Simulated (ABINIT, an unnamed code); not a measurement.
**A GW run on K3AlH6 (I4/mmm) in ABINIT, with inputs changed**

Aim: change inputs of a GW run on K3AlH6 (I4/mmm) and see what moves.

Calculated with ABINIT 10.8.3; LDA and many-body steps on it, plane waves.

## 1. The starting structure

The structure is tetragonal, space group I4/mmm (No. 139). Conventional cell: a = 5.853 Å, b = 5.853 Å, c = 9.243 Å, α = 90.00°, β = 90.00°, γ = 90.00°. K has 8 H at 2.60 to 2.95 Å nearest. Nearest to K lie 2 H at 2.69 Å. Nearest to Al lie 6 H at 1.73 to 1.93 Å. Nearest to H lie 1 Al at 1.73 Å and 5 H at 2.39 to 2.60 Å and 2 K at 2.60 Å. H has 1 Al at 1.93 Å and 4 H at 2.60 Å and 5 K at 2.69 to 2.95 Å nearest. Farther neighbours are not listed.

The cell and positions are those that the Materials Project relaxed with its own functionals (PBE, PBE+U or r2SCAN), kept fixed.

## 2. Screening, 2×2×2 mesh, 122 bands, screening to 114.3 eV

This step: ABINIT 10.8.3; RPA screening on LDA, plane waves, norm-conserving pseudopotentials.

The RPA dielectric matrix is built and inverted for each q.

run.abi

```
acell 3*1.0 Angstrom
rprim 
  -2.926296000000 2.926296000000 4.621290000000
  2.926296000000 -2.926296000000 4.621290000000
  2.926296000000 2.926296000000 -4.621290000000
ntypat 3
znucl 19 13 1
natom 10
typat 1 1 1 2 3 3 3 3 3 3
xred 
  0.250000000000 0.750000000000 0.500000000000
  0.750000000000 0.250000000000 0.500000000000
  0.500000000000 0.500000000000 0.000000000000
  0.000000000000 0.000000000000 0.000000000000
  0.000000000000 0.704168000000 0.704168000000
  0.704168000000 0.000000000000 0.704168000000
  0.295832000000 0.000000000000 0.295832000000
  0.000000000000 0.295832000000 0.295832000000
  0.209262000000 0.209262000000 0.000000000000
  0.790738000000 0.790738000000 0.000000000000
pp_dirpath "pseudos"
pseudos "K.upf, Al.upf, H.upf"
ecut 32
ngkpt 2 2 2
nshiftk 1
shiftk 0 0 0
kptopt 1
chksymbreak 0
istwfk *1
occopt 1
irdwfk 1
optdriver 3
nband 122
ecuteps 4.2
inclvkb 2
awtr 1
symchi 1
indata_prefix "in"
outdata_prefix "out"
tmpdata_prefix "tmp"
```

On the command line:

```bash
OMP_NUM_THREADS=1 mpirun -n 4 abinit run.abi > log
```

Log:

```text
.Version 10.8.3 of ABINIT. v10.8.2 released Aug 2026.

 Symmetries : space group I4/m m m (#139); Bravais tI (body-center tetrag.)
[... echo of the input left out ...]
== DATASET  1 ==================================================================
-   mpi_nproc: 4, omp_nthreads: 1 (-1 if OMP is not activated)

--- !DatasetInfo
iteration_state: {dtset: 1, }
dimensions: {natom: 10, nkpt: 4, mband: 122, nsppol: 1, nspinor: 1, nspden: 1, mpw: 9282, }
cutoff_energies: {ecut:  32.0, pawecutdg:  -1.0, }
electrons: {nelect:   3.60000000E+01, charge:   0.00000000E+00, occopt:   1.00000000E+00, tsmear:   1.00000000E-02, }

 SCREENING: Calculation of the susceptibility and dielectric matrices

 Based on a program developped by R.W. Godby, V. Olevano, G. Onida, and L. Reining.
 Incorporated in ABINIT by V. Olevano, G.-M. Rignanese, and M. Torrent.
.Using double precision arithmetic ; gwpc =  8

[... cell and pseudopotentials left out ...]
--------------------------------------------------------------------------------

 ==== K-mesh for the wavefunctions ====
 Number of points in the irreducible wedge :     4
[... list of points left out ...]
 Together with 16 symmetry operations and time-reversal symmetry
 yields     8 points in the full Brillouin Zone.

 ==== Q-mesh for the screening function ====
 Number of points in the irreducible wedge :     4
[... list of points left out ...]
 Together with 16 symmetry operations and time-reversal symmetry
 yields     8 points in the full Brillouin Zone.

 setmesh: FFT mesh size selected  =    72x   72x   72
          total number of points  =       373248

 vcoul_init : cutoff-mode = AUXILIARY_FUNCTION
 q-points for optical limit:   1
     1)      0.000010    0.000020    0.000030

- screening: taking advantage of time-reversal symmetry
- Maximum band index for partially occupied states nbvw = 18
- Remaining bands to be divided among processors   nbcw = 104
- Number of bands treated by each node ~26

 Number of electrons calculated from density =   36.0000; Expected =   36.0000
 average of density, n =  0.033701
 r_s =    1.9205
 omega_plasma =   17.7084 [eV]

 calculating chi0 at frequencies [eV] :
  1    0.000000E+00    0.000000E+00
  2    0.000000E+00    1.770837E+01

--------------------------------------------------------------------------------
  q-point number  1        q = ( 0.000000, 0.000000, 0.000000) [r.l.u.]
--------------------------------------------------------------------------------
[... chi0 elements left out ...]
 For q-point:  0.000010 0.000020 0.000030
  dielectric constant =   3.2526
  dielectric constant without local fields =   3.7775

  Average fulfillment of the sum rule on Im[epsilon] for q-point    1 :     62.69  [%]
[... wings left out ...]
  q-point number  2        q = ( 0.500000, 0.000000, 0.000000) [r.l.u.]
--------------------------------------------------------------------------------
[... chi0 elements left out ...]
  Average fulfillment of the sum rule on Im[epsilon] for q-point    2 :     68.05  [%]

 [... 2 further q-points ...]
```

Elapsed: 1.7 min, on 4 MPI ranks of Intel Xeon Platinum 8488C (Sapphire Rapids), shared host; peak memory 4.9 GiB; 6.9 min of CPU time.

This step gave:

```yaml
eps_infinity_with_local_fields_on_this_mesh_along_the_program_s_q_direction: 3.253
the_same_without_local_fields: 3.777
plasma_frequency: 17.71 eV
plane_waves_in_the_screening_matrix: 445
```

Local fields lower ε∞ by 14 %. On a Γ-centred mesh this coarse the value itself is usually too large, while a short band sum pulls it down.

## 3. Base

The self-energy is evaluated for the states that the input lists, and the levels follow from it, in one-shot runs by the linearised quasiparticle equation.

This step: G0W0 on LDA, plane waves, norm-conserving pseudopotentials.

run.abi, as its differences from that of step 2:

```diff
@@ -31,8 +31,17 @@
 irdwfk 1
-optdriver 3
+optdriver 4
 nband 122
+gwcalctyp 0
+ecutsigx 32
+symsigma 1
+nkptgw 2
+kptgw 
+  0.5000000000 0.5000000000 0.0000000000
+  0.0000000000 0.0000000000 0.0000000000
+bdgw 
+  17 20
+  17 20
 ecuteps 4.2
-inclvkb 2
-awtr 1
-symchi 1
+irdscr 1
+ppmodel 1
 indata_prefix "in"
```

Log:

```text
.Version 10.8.3 of ABINIT. v10.8.2 released Aug 2026.

 Symmetries : space group I4/m m m (#139); Bravais tI (body-center tetrag.)
[... echo of the input left out ...]
== DATASET  1 ==================================================================
-   mpi_nproc: 4, omp_nthreads: 1 (-1 if OMP is not activated)

--- !DatasetInfo
iteration_state: {dtset: 1, }
dimensions: {natom: 10, nkpt: 4, mband: 122, nsppol: 1, nspinor: 1, nspden: 1, mpw: 9282, }
cutoff_energies: {ecut:  32.0, pawecutdg:  -1.0, }
electrons: {nelect:   3.60000000E+01, charge:   0.00000000E+00, occopt:   1.00000000E+00, tsmear:   1.00000000E-02, }

 SIGMA: Calculation of the GW corrections

 Based on a program developped by R.W. Godby, V. Olevano, G. Onida, and L. Reining.
 Incorporated in ABINIT by V. Olevano, G.-M. Rignanese, and M. Torrent.
.Using double precision arithmetic ; gwpc =  8

[... cell and pseudopotentials left out ...]
--------------------------------------------------------------------------------

 ==== K-mesh for the wavefunctions ====
 Number of points in the irreducible wedge :     4
[... list of points left out ...]
 Together with 16 symmetry operations and time-reversal symmetry
 yields     8 points in the full Brillouin Zone.

 ==== Q-mesh for screening function ====
 Number of points in the irreducible wedge :     4
[... list of points left out ...]
 Together with 16 symmetry operations and time-reversal symmetry
 yields     8 points in the full Brillouin Zone.

 vcoul_init : cutoff-mode = AUXILIARY_FUNCTION
 q-points for optical limit:   1
     1)      0.000010    0.000020    0.000030
 setmesh: FFT mesh size selected  =   120x  120x  120
          total number of points  =      1728000

 Number of electrons calculated from density =   36.0000; Expected =   36.0000
 average of density, n =  0.033701
 r_s =    1.9205
 omega_plasma =   17.7084 [eV]

 === KS Band Gaps ===
  >>>> For spin  1
   Minimum direct gap =   1.6748 [eV], located at k-point      :   0.5000  0.5000  0.0000
   Fundamental gap    =   1.3325 [eV], Top of valence bands at :   0.5000  0.5000  0.0000
                                       Bottom of conduction at :   0.0000  0.0000  0.0000
 SIGMA fundamental parameters:
 PLASMON POLE MODEL  1
 number of plane-waves for SigmaX                 9207
 number of plane-waves for SigmaC and W            445
 number of plane-waves for wavefunctions          9207
 number of bands                                   122
 number of independent spin polarizations            1
 number of spinorial components                      1
 number of k-points in IBZ                           4
 number of q-points in IBZ                           4
 number of symmetry operations                      16
 number of k-points in BZ                            8
 number of q-points in BZ                            8
 number of frequencies for dSigma/dE                 9
 frequency step for dSigma/dE [eV]                0.25
 number of omega for Sigma on real axis              0
 max omega for Sigma on real axis  [eV]           0.00
 zcut for avoiding poles [eV]                     0.10

 EPSILON^-1 parameters (SCR file):
 dimension of the eps^-1 matrix on file            445
 dimension of the eps^-1 matrix used               445
 number of plane-waves for wavefunctions          9207
 number of bands                                   122
 number of q-points in IBZ                           4
 number of frequencies                               2
 number of real frequencies                          1
 number of imag frequencies                          1

 matrix elements of self-energy operator (all in [eV])

 Perturbative Calculation

--- !SelfEnergy_ee
iteration_state: {dtset: 1, }
kpoint     : [   0.500,    0.500,    0.000, ]
spin       : 1
KS_gap     :    1.675
QP_gap     :    3.713
Delta_QP_KS:    2.038
data: !SigmaeeData |
     Band     E0 <VxcDFT>   SigX SigC(E0)      Z dSigC/dE  Sig(E)    E-E0       E
       17   1.173 -10.272 -12.815   1.555   0.796  -0.256 -11.058  -0.787   0.386
       18   2.659 -11.422 -13.976   1.730   0.789  -0.268 -12.072  -0.650   2.009
       19   4.334  -7.708  -3.158  -2.899   0.841  -0.189  -6.320   1.389   5.722
       20   4.690  -8.116  -3.788  -2.803   0.834  -0.200  -6.845   1.271   5.961

--- !SelfEnergy_ee
iteration_state: {dtset: 1, }
kpoint     : [   0.000,    0.000,    0.000, ]
spin       : 1
KS_gap     :    2.919
QP_gap     :    4.931
Delta_QP_KS:    2.013
data: !SigmaeeData |
     Band     E0 <VxcDFT>   SigX SigC(E0)      Z dSigC/dE  Sig(E)    E-E0       E
       17   0.644 -10.140 -12.908   1.747   0.792  -0.263 -10.948  -0.809  -0.165
       18   1.072 -10.951 -13.994   2.042   0.784  -0.276 -11.736  -0.785   0.288
       19   3.991  -8.167  -3.850  -2.839   0.831  -0.203  -6.939   1.228   5.219
       20   5.572  -8.175  -3.251  -2.946   0.838  -0.194  -6.518   1.657   7.229

== END DATASET(S) ==============================================================
================================================================================

 -outvars: echo values of variables after computation  --------
           etotal      0.0000000000E+00
            nband         122
             nkpt           4
          spgroup         139
 [... the other variables as echoed above ...]

 Calculation completed.
```

It took 33 s on 4 MPI ranks; peak memory 4.6 GiB; 2.2 min of CPU time.

This step gave:

```
G0W0 gap on the points computed              : 3.210 eV
starting gap on the mesh                     : 1.333 eV
k of the valence top                         : 0.5, 0.5, 0
k of the conduction bottom                   : 0, 0, 0
Z at the valence top                         : 0.789
Z at the conduction bottom                   : 0.831
least direct G0W0 gap on the computed points : 3.713 eV
```

The gap on the mesh goes from 1.33 eV to 3.21 eV, a correction of +1.88 eV.

## 4. Smaller part of the screening matrix

run.abi, as its differences from that of step 3:

```diff
@@ -43,3 +43,3 @@
   17 20
-ecuteps 4.2
+ecuteps 1.1
 irdscr 1
```

Log:

```text
.Version 10.8.3 of ABINIT. v10.8.2 released Aug 2026.

 Symmetries : space group I4/m m m (#139); Bravais tI (body-center tetrag.)
[... echo of the input left out ...]
== DATASET  1 ==================================================================
-   mpi_nproc: 4, omp_nthreads: 1 (-1 if OMP is not activated)

--- !DatasetInfo
iteration_state: {dtset: 1, }
dimensions: {natom: 10, nkpt: 4, mband: 122, nsppol: 1, nspinor: 1, nspden: 1, mpw: 9282, }
cutoff_energies: {ecut:  32.0, pawecutdg:  -1.0, }
electrons: {nelect:   3.60000000E+01, charge:   0.00000000E+00, occopt:   1.00000000E+00, tsmear:   1.00000000E-02, }

 SIGMA: Calculation of the GW corrections

 Based on a program developped by R.W. Godby, V. Olevano, G. Onida, and L. Reining.
 Incorporated in ABINIT by V. Olevano, G.-M. Rignanese, and M. Torrent.
.Using double precision arithmetic ; gwpc =  8

[... cell and pseudopotentials left out ...]
--------------------------------------------------------------------------------

 ==== K-mesh for the wavefunctions ====
 Number of points in the irreducible wedge :     4
[... list of points left out ...]
 Together with 16 symmetry operations and time-reversal symmetry
 yields     8 points in the full Brillouin Zone.

 ==== Q-mesh for screening function ====
 Number of points in the irreducible wedge :     4
[... list of points left out ...]
 Together with 16 symmetry operations and time-reversal symmetry
 yields     8 points in the full Brillouin Zone.

 vcoul_init : cutoff-mode = AUXILIARY_FUNCTION
 q-points for optical limit:   1
     1)      0.000010    0.000020    0.000030
 setmesh: FFT mesh size selected  =   120x  120x  120
          total number of points  =      1728000

 Number of electrons calculated from density =   36.0000; Expected =   36.0000
[...]
number of omega for Sigma on real axis              0
 max omega for Sigma on real axis  [eV]           0.00
 zcut for avoiding poles [eV]                     0.10

 EPSILON^-1 parameters (SCR file):
 dimension of the eps^-1 matrix on file            445
 dimension of the eps^-1 matrix used                61
 number of plane-waves for wavefunctions          9207
 number of bands                                   122
 number of q-points in IBZ                           4
 number of frequencies                               2
 number of real frequencies                          1
 number of imag frequencies                          1

 matrix elements of self-energy operator (all in [eV])

 Perturbative Calculation

--- !SelfEnergy_ee
iteration_state: {dtset: 1, }
kpoint     : [   0.500,    0.500,    0.000, ]
spin       : 1
KS_gap     :    1.675
QP_gap     :    3.562
Delta_QP_KS:    1.887
data: !SigmaeeData |
     Band     E0 <VxcDFT>   SigX SigC(E0)      Z dSigC/dE  Sig(E)    E-E0       E
       17   1.173 -10.272 -12.815   1.649   0.819  -0.220 -11.004  -0.732   0.441
       18   2.659 -11.422 -13.976   1.839   0.817  -0.224 -12.006  -0.584   2.075
       19   4.334  -7.708  -3.158  -3.003   0.842  -0.187  -6.405   1.304   5.637
[...]
--- !SelfEnergy_ee
iteration_state: {dtset: 1, }
kpoint     : [   0.000,    0.000,    0.000, ]
spin       : 1
KS_gap     :    2.919
QP_gap     :    4.911
Delta_QP_KS:    1.992
data: !SigmaeeData |
     Band     E0 <VxcDFT>   SigX SigC(E0)      Z dSigC/dE  Sig(E)    E-E0       E
[...]
19   3.991  -8.167  -3.850  -2.859   0.835  -0.197  -6.950   1.217   5.208
       20   5.572  -8.175  -3.251  -3.064   0.840  -0.190  -6.612   1.563   7.135

== END DATASET(S) ==============================================================
================================================================================

 -outvars: echo values of variables after computation  --------
           etotal      0.0000000000E+00
            nband         122
             nkpt           4
          spgroup         139
 [... the other variables as echoed above ...]

 Calculation completed.
```

Wall time 24 s (4 MPI ranks); peak memory 4.4 GiB.

This step gave:

```yaml
g0w0_gap_on_the_points_computed: 3.133 eV
starting_gap_on_the_mesh: 1.333 eV
k_of_the_valence_top: 0.5, 0.5, 0
k_of_the_conduction_bottom: 0, 0, 0
z_at_the_valence_top: 0.817
z_at_the_conduction_bottom: 0.835
least_direct_g0w0_gap_on_the_computed_points: 3.562 eV
```

(Part 1 of 2 ends here.)

[Paths, hosts, dates, memory and timing lines, banners, echoed tables and standing remarks are left out of the program output.]

[Logs are printed without paths, hosts, clocks, repeated set-up lines and the standing remarks that a program may print on its own settings, such as how far it seeks lower states.]

[Runs of the session that timed out or met a known fault of the program may be left out.]

[Hosts, paths, dates, database ids (printed as entryN), source tags and the programs' standing remarks are cut or masked in the printed files.]

[G0W0 gaps are taken among the corrected bands and points alone; a level outside them can change the order at an edge.]

[Where the unnamed code stands beside ABINIT at settings called matched, ABINIT's density can come from a denser mesh and the files from another edition; pairs whose starting gaps differed by over 0.03 eV were left out, so agreement reads better than it is.]
